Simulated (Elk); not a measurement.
# CeTe2: which magnetic order is lowest

Aim: find out whether CeTe2 carries moments, and which collinear order costs least.

Method: PBE with U = 6.00 eV on Ce f; all-electron APW+lo, Dirac cores, scalar-relativistic bands, in Elk 11.2.3 (patched build).

The database entry behind the starting cell differs from later determinations by our own check (an axis about 1.1 % long against later determinations), so it need not match the best structure at ambient conditions.

### 1. The starting structure

The structure is tetragonal, space group P4/nmm (No. 129). The conventional cell has a = 4.520 Å, b = 4.520 Å, c = 9.120 Å, α = 90.00°, β = 90.00°, γ = 90.00°. Nearest to Ce lie 9 Te at 3.28 to 3.36 Å. Te has 4 Te at 3.20 Å and 4 Ce at 3.28 Å nearest. Nearest to Te lie 5 Ce at 3.33 to 3.36 Å. Farther neighbours and most contacts between anions are not listed.

### 2. Start 1: ferro ++

The parallel start comes first: it fits the smallest cell, keeps the most symmetry and shows whether parallel moments form. A Hubbard U of customary size acts on the open shell; it was not fitted to this crystal.

The last three numbers of an atom's line are a seed field in its sphere. It points against the wanted moment and shrinks by the factor reducebf each loop.

Contents of elk.in:

```
tasks
  0
  33
  73

xctype
  20

rgkmax
  7.0

nempty
  8

swidth
  0.000735

reducebf
  0.6

epsengy
  1e-05

maxscl
  100

lmaxi
  3

spinpol
  .true.

sppath
  './'

avec
  8.54156208331 0.00000000000 0.00000000000
  0.00000000000 8.54156208331 0.00000000000
  0.00000000000 0.00000000000 17.23430225659

atoms
  2
  'Ce.in'
  2
  0.5000000000 0.0000000000 0.2600000000   0.000000 0.000000 -0.100000
  0.0000000000 0.5000000000 0.7400000000   0.000000 0.000000 -0.100000
  'Te.in'
  4
  0.0000000000 0.0000000000 0.0000000000   0.000000 0.000000 0.000000
  0.5000000000 0.5000000000 0.0000000000   0.000000 0.000000 0.000000
  0.5000000000 0.0000000000 0.6250000000   0.000000 0.000000 0.000000
  0.0000000000 0.5000000000 0.3750000000   0.000000 0.000000 0.000000

ngridk
  6 6 4

dft+u
  1 1
  1 3 0.220496 0.000000

plot3d
  0 0 0
  1 0 0
  0 1 0
  0 0 1
  23 23 46
```

Run with:

```console
$ OMP_NUM_THREADS=4 elk
```

Numbers of over 12 decimals in the logs are rounded to 6 here.

Log:

```text
Warning(init1): few empty states an atom for a second variation :    8.000000000
 they are its basis, with spin, DFT+U, afieldc (12 by default), in Hartree-Fock and RDMFT; 30 and more for pressures
Warning(gndstate): core states of species 1 leak from the muffin-tin :   0.1315705856E-03
Warning(gndstate): core states of species 2 leak from the muffin-tin :   0.4020849781E-03
Warning(gndstate): forces or DFT+U at lmaxo under 8 : 6
  [figures from our tests cut]: type lmaxo 8 and lmaxapw 10

--- INFO.OUT ---
┌─────────────────────────┐
│ Elk code version 11.2.3 │
└─────────────────────────┘

All units are atomic (Hartree, Bohr, etc.)

┌─────────────────────────────────────────────────┐
│ Ground-state run starting from atomic densities │
└─────────────────────────────────────────────────┘

Lattice vectors :
   8.541562083       0.000000000       0.000000000
   0.000000000       8.541562083       0.000000000
   0.000000000       0.000000000       17.23430226

Reciprocal lattice vectors :
  0.7356014328       0.000000000       0.000000000
   0.000000000      0.7356014328       0.000000000
   0.000000000       0.000000000      0.3645743943

Unit cell volume      :    1257.385098
Brillouin zone volume :   0.1972746566

Muffin-tin inner radius fraction :   0.1000000000E-01

Nuclei treated as point charges

Species : 1 (Ce)
 parameters loaded from : Ce.in
 name : cerium
 nuclear charge    :   -58.00000000
 electronic charge :    58.00000000
 atomic mass :    255415.8431
 muffin-tin radius :    2.800000000
 number of radial points in muffin-tin :   1393
 inner part over the whole radius :   0.9900370278E-02
 number on inner part of muffin-tin    :    996
 approximate nuclear radius :   0.9281611070E-04
 number of mesh points to nuclear radius :    506
 atomic positions (lattice), magnetic fields (Cartesian) :
  1 :   0.25000000  0.25000000  0.26000000    0.00000000  0.00000000 -0.10000000
  2 :  -0.25000000 -0.25000000 -0.26000000    0.00000000  0.00000000 -0.10000000

Species : 2 (Te)
 parameters loaded from : Te.in
 name : tellurium
 nuclear charge    :   -52.00000000
 electronic charge :    52.00000000
 atomic mass :    232600.5708
 muffin-tin radius :    2.600000000
 number of radial points in muffin-tin :   1193
 inner part over the whole radius :   0.9992174838E-02
 number on inner part of muffin-tin    :    851
 approximate nuclear radius :   0.8944870508E-04
 number of mesh points to nuclear radius :    430
 atomic positions (lattice), magnetic fields (Cartesian) :
  1 :  -0.25000000  0.25000000  0.00000000    0.00000000  0.00000000  0.00000000
  2 :   0.25000000 -0.25000000  0.00000000    0.00000000  0.00000000  0.00000000
  3 :   0.25000000  0.25000000 -0.37500000    0.00000000  0.00000000  0.00000000
  4 :  -0.25000000 -0.25000000  0.37500000    0.00000000  0.00000000  0.00000000

Total number of atoms per unit cell :    6
Total muffin-tin volume :    478.3933517
 ratio of muffin-tin to unit cell volume :   0.3804668533

Spin treatment :
 spin-polarised
 global magnetic field (Cartesian) :    0.000000000       0.000000000       0.000000000
 collinear magnetisation in z-direction

Number of Bravais lattice symmetries :   16
Number of crystal symmetries         :   16
Crystal has inversion symmetry
Real symmetric eigensolver will be used

k-point grid :      6     6     4
k-point offset :    0.000000000       0.000000000       0.000000000
k-point set is reduced with full crystal symmetry group
Total number of k-points :       30

Muffin-tin radius times maximum |G+k| :    7.000000000
 using average radius
Maximum |G+k| for APW functions       :    2.625000000
Maximum (1/2)|G+k|²                   :    3.445312500
Maximum |G| for potential and density :    12.00000000
Constant for pseudocharge density :    8
 order of it for each species :   15  15
 order of it for pair densities of each species (exact exchange by exxq0 0: 15) :   11   9
Radial integration step length :    1

G-vector grid sizes :     35    35    70
Number of G-vectors :    36693

Maximum angular momentum used for
 APW functions            :    8
 outer part of muffin-tin :    6
 inner part of muffin-tin :    3

Total nuclear charge    :   -324.0000000
Total core charge       :    236.0000000
Total valence charge    :    88.00000000
Total excess charge     :    0.000000000
Total electronic charge :    324.0000000

Effective Wigner radius, rₛ :   0.9748659384

Number of empty states         :     48
Total number of valence states :    186
Total number of core states    :    236

Third-order local-orbitals added for an l without core states : T
Total number of local-orbitals :    114

Exchange-correlation functional :     20     0     0
 Perdew-Burke-Ernzerhof, Phys. Rev. Lett. 77, 3865 (1996)
 gradient requirement :    1
 generalised gradient approximation (GGA)

DFT+U calculation
 fully localised limit (FLL)
 see Phys. Rev. B 52, R5467 (1995)
 species : 1 (Ce), l = 3, U =   0.22049600, J =   0.00000000

Smearing type :    3
 Fermi-Dirac
Smearing width :   0.7350000000E-03
Effective electronic temperature (K) :    232.0946432

Mixing type :    3
 Broyden mixing, J. Phys. A: Math. Gen. 17, L317 (1984)

Kohn-Sham potential initialised from atomic data

┌──────────────────────────────┐
│ Self-consistent loop started │
└──────────────────────────────┘

┌─────────────────┐
│ Loop number : 1 │
└─────────────────┘

Energies :
 Fermi                       :     0.197625
 sum of occupied eigenvalues :     -27466.990333620
 electron kinetic            :      47737.232477517
 core electron kinetic       :      46957.632833669
 Coulomb                     :     -91533.627195072
 Coulomb potential           :     -73803.738787107
 nuclear-nuclear             :     -4188.7677594827
 electron-nuclear            :     -100961.68656235
 Hartree                     :      13616.827126764
 Madelung                    :     -54631.757801518
 xc potential                :     -1400.4728693150
 xc effective B-field        :    -0.13876451896503E-02
 external B-field            :      0.000000
 exchange                    :     -1105.2462420565
 correlation                 :     -17.685414585872
 DFT+U                       :     0.21116384534087E-03
 electron entropic           :    -0.11312983081400E-03
 total energy                :     -44919.326276163
 (external B-field energy excluded from total)

Density of states at Fermi energy :    57.28762731
 (states/Hartree/unit cell)

Estimated indirect band gap :   0.3454914180E-03
 from k-point 5 to k-point 22
Estimated direct band gap   :   0.3222112470E-02
 at k-point 12

Charges :
 core                        :    236.0000000
 valence                     :    88.00000000
[...]
Coulomb potential           :     -73804.833433702
 nuclear-nuclear             :     -4188.7677594827
 electron-nuclear            :     -100961.01413072
 Hartree                     :      13615.945154871
 Madelung                    :     -54631.420018479
 xc potential                :     -1441.3170263505
 xc effective B-field        :    -0.11477927420640E-02
 external B-field            :      0.000000
 exchange                    :     -1105.2275136904
 correlation                 :     -17.685390019333
 DFT+U                       :     0.62248718341274E-04
 electron entropic           :    -0.13704431135684E-03
 total energy                :     -44878.130623587
 (external B-field energy excluded from total)

Density of states at Fermi energy :    70.36891358
 (states/Hartree/unit cell)

Estimated indirect band gap :   0.1328690243E-02
 from k-point 25 to k-point 23
Estimated direct band gap   :   0.3345977452E-02
 at k-point 25

Charges :
 core                        :    236.0000000
 valence                     :    88.00000000
 interstitial                :    14.00273153
 muffin-tins (core leakage)
  species : 1 (Ce)
   atom 1                    :    54.42077955     (  0.1776236021E-03)
   atom 2                    :    54.42077955     (  0.1776236021E-03)
  species : 2 (Te)
   atom 1                    :    50.33496264     (  0.4122730635E-03)
   atom 2                    :    50.33496264     (  0.4122730635E-03)
   atom 3                    :    50.24289206     (  0.4089834845E-03)
   atom 4                    :    50.24289206     (  0.4089834845E-03)
 total in muffin-tins        :    309.9972685
 total calculated charge     :    323.9980391
 total charge                :    324.0000000
 error                       :   0.1960931084E-02

Moments :
 interstitial                :   0.1687075637
 muffin-tins
  species : 1 (Ce)
   atom 1                    :   0.1379142462
   atom 2                    :   0.1379142462
  species : 2 (Te)
   atom 1                    :   0.9903752698E-02
   atom 2                    :   0.9903752698E-02
   atom 3                    :  -0.3066609167E-01
   atom 4                    :  -0.3066609167E-01
 total in muffin-tins        :   0.2343038145
 total moment                :   0.4030113782

RMS change in Kohn-Sham potential (target) :    3.025739733     (  0.1000000000E-05)
Absolute change in total energy (target)   :    41.19565258     (  0.1000000000E-04)

[... loops 3 to 30 left out ...]

┌──────────────────┐
│ Loop number : 31 │
└──────────────────┘

Energies :
 Fermi                       :     0.270603
 sum of occupied eigenvalues :     -27451.084129028
 electron kinetic            :      47773.947788615
 core electron kinetic       :      46963.447115981
 Coulomb                     :     -91567.218779011
 Coulomb potential           :     -73755.548868587
 nuclear-nuclear             :     -4188.7677594827
 electron-nuclear            :     -101077.78745869
 Hartree                     :      13699.336439157
 Madelung                    :     -54689.444344718
 xc potential                :     -1469.4197889104
 xc effective B-field        :    -0.63260145674253E-01
 external B-field            :      0.000000
 exchange                    :     -1107.7855465522
 correlation                 :     -17.710117336043
 DFT+U                       :     0.207544
 electron entropic           :    -0.37371766611758E-04
 total energy                :     -44918.559147379
 (external B-field energy excluded from total)

Density of states at Fermi energy :    16.25989029
 (states/Hartree/unit cell)

Estimated indirect band gap :   0.2148685039E-02
 from k-point 1 to k-point 2
Estimated direct band gap   :   0.2854892428E-02
 at k-point 1

Charges :
 core                        :    236.0000000
 valence                     :    88.00000000
 interstitial                :    12.86930639
 muffin-tins (core leakage)
  species : 1 (Ce)
   atom 1                    :    55.55654081     (  0.1315705836E-03)
   atom 2                    :    55.55654081     (  0.1315705836E-03)
  species : 2 (Te)
   atom 1                    :    49.99367102     (  0.4018774800E-03)
   atom 2                    :    49.99367102     (  0.4018774800E-03)
   atom 3                    :    50.01513498     (  0.4020849777E-03)
   atom 4                    :    50.01513498     (  0.4020849777E-03)
 total in muffin-tins        :    311.1306936
 total calculated charge     :    323.9981010
 total charge                :    324.0000000
 error                       :   0.1899025051E-02

Moments :
 interstitial                :  -0.6211558840E-01
 muffin-tins
  species : 1 (Ce)
   atom 1                    :  -0.9994199126
   atom 2                    :  -0.9994199126
  species : 2 (Te)
   atom 1                    :   0.5970564222E-02
   atom 2                    :   0.5970564222E-02
   atom 3                    :   0.1973376481E-01
   atom 4                    :   0.1973376481E-01
 total in muffin-tins        :   -1.947431167
 total moment                :   -2.009546756

RMS change in Kohn-Sham potential (target) :   0.1078126322E-07 (  0.1000000000E-05)
Absolute change in total energy (target)   :   0.2858650987E-05 (  0.1000000000E-04)

Convergence targets achieved

┌──────────────────┐
│ Loop number : 32 │
└──────────────────┘

Energies :
 Fermi                       :     0.270603
 sum of occupied eigenvalues :     -27451.084130294
 electron kinetic            :      47773.947788072
 core electron kinetic       :      46963.447115544
 Coulomb                     :     -91567.218779563
 Coulomb potential           :     -73755.548869032
 nuclear-nuclear             :     -4188.7677594827
 electron-nuclear            :     -101077.78745942
 Hartree                     :      13699.336439335
 Madelung                    :     -54689.444345047
 xc potential                :     -1469.4197891829
 xc effective B-field        :    -0.63260148540384E-01
 external B-field            :      0.000000
 exchange                    :     -1107.7855465593
 correlation                 :     -17.710117336501
 DFT+U                       :     0.207544
 electron entropic           :    -0.37371764897356E-04
 total energy                :     -44918.559148482
 (external B-field energy excluded from total)

Density of states at Fermi energy :    16.25989189
 (states/Hartree/unit cell)

Estimated indirect band gap :   0.2148687862E-02
 from k-point 1 to k-point 2
Estimated direct band gap   :   0.2854900477E-02
 at k-point 1

Charges :
 core                        :    236.0000000
 valence                     :    88.00000000
 interstitial                :    12.86930640
 muffin-tins (core leakage)
  species : 1 (Ce)
   atom 1                    :    55.55654082     (  0.1315705856E-03)
   atom 2                    :    55.55654082     (  0.1315705856E-03)
  species : 2 (Te)
   atom 1                    :    49.99367102     (  0.4018774808E-03)
   atom 2                    :    49.99367102     (  0.4018774808E-03)
   atom 3                    :    50.01513497     (  0.4020849781E-03)
   atom 4                    :    50.01513497     (  0.4020849781E-03)
 total in muffin-tins        :    311.1306936
 total calculated charge     :    323.9981010
 total charge                :    324.0000000
 error                       :   0.1899025055E-02

Moments :
 interstitial                :  -0.6211569415E-01
 muffin-tins
  species : 1 (Ce)
   atom 1                    :  -0.9994200591
   atom 2                    :  -0.9994200591
  species : 2 (Te)
   atom 1                    :   0.5970626864E-02
   atom 2                    :   0.5970626864E-02
   atom 3                    :   0.1973389233E-01
   atom 4                    :   0.1973389233E-01
 total in muffin-tins        :   -1.947431080
 total moment                :   -2.009546774

┌──────────────────────────────┐
│ Self-consistent loop stopped │
└──────────────────────────────┘

Warning : core states of species 1 leak from the muffin-tin :   0.1315705856E-03

Warning : core states of species 2 leak from the muffin-tin :   0.4020849781E-03

Warning : forces or DFT+U at lmaxo under 8 : 6

Wrote STATE.OUT
```

Wall time 15 min (4 threads of Arm Neoverse V1, shared host); peak memory 0.74 GiB; 54 min of CPU time.

Spin moment in the muffin-tin sphere by atom:

```csv
atom,spin moment in the muffin-tin sphere (μB)
Ce1,-0.999
Ce2,-0.999
Te3,0.006
Te4,0.006
Te5,0.020
Te6,0.020
```

Read from the output:

| Quantity | Value |
| --- | --- |
| density of states at the Fermi level | 0.5975 states/eV/cell |
| moment between the spheres | -0.06212 μB |
| magnetization | -2.010 μB |
| final state | ferromagnetic |

The seeded moments ended reversed as a whole, which leaves the pattern as it was.

After 32 cycles the largest moment stands at 0.999 μB.

[end of part 1 of 2]

[Logs and program files are shortened in this print: banners, set-up blocks, solver, clock and traceback lines can be left out without a mark of their own.]

[Logs are printed without paths, hosts, clocks, repeated set-up lines and the standing remarks that a program may print on its own settings, such as how far it seeks lower states.]

[Hosts, paths, dates, database ids (printed as entryN), source tags and the programs' standing remarks are cut or masked in the printed files.]

[Where a cell is said to come from a database of computed structures, the database is the Materials Project.]
